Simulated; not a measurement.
Computed results, one entry a study.

```json
{"subject": "CaNi5H: parallel and opposed starts", "lattice_ang": [[2.4224, -4.4138, 0.0], [2.4224, 4.4138, 0.0], [0.0, 0.0, 3.9329]], "atoms": [["Ca", 0.0, 0.0, 0.9933], ["Ni", 0.6795, 0.3205, 0.9976], ["Ni", 0.3205, 0.6795, 0.9976], ["Ni", 0.5, 0.5, 0.4905], ["Ni", 0.0, 0.5, 0.4947], ["Ni", 0.5, 0.0, 0.4947], ["H", 0.5, 0.5, 0.9146]], "method": "PBEsol; plane-wave spin-polarised DFT, collinear, default PAW files, self-consistent single point (and 2 further levels or steps)", "program": "unnamed code", "settings_of_one_run": "cutoff 420 eV, 10×10×12 k-mesh, Fermi-Dirac occupations, smearing width 0.1 eV, search for lower states off, start orbitals atoms, PAW set soft 2", "cost": "6 runs, 28 min in all on 4 threads of Arm Neoverse V2, shared host (the runs of this entry)", "notes": "In doubt: couplings from runs with rigid moments are approximate, which bears on exchange couplings and what follows from them; warnings of the run leave room for a lower electronic state (in some of the runs), so energies may not be the lowest and differences between runs may mislead. The run is spin-polarised, with a total moment of 0.71 μB a cell. Functional: PBEsol. Moments collapse or turn in other orders of this system. The cell is a computed entry of a database, at its computed volume; whether it is the phase that this substance takes at low temperature was not checked, so the results belong to this structure alone. The program’s own search for lower states was off in the run that this rests on.", "results": {"lowest_state_found": "ferromagnetic (initial ferro +++++)", "largest_site_moment_in_that_state": "0.194 μB", "net_moment_a_cell_in_that_state": "0.71 μB", "next_state": "non-magnetic, 0.104 meV a magnetic atom higher"}}
```

[Logs and program files are shortened in this print: banners, set-up blocks, solver, clock and traceback lines can be left out without a mark of their own.]

[Logs are printed without paths, hosts, clocks, repeated set-up lines and the standing remarks that a program may print on its own settings, such as how far it seeks lower states.]

[Hosts, paths, dates, database ids (printed as entryN), source tags and the programs' standing remarks are cut or masked in the printed files.]

[Where a cell is said to come from a database of computed structures, the database is the Materials Project.]
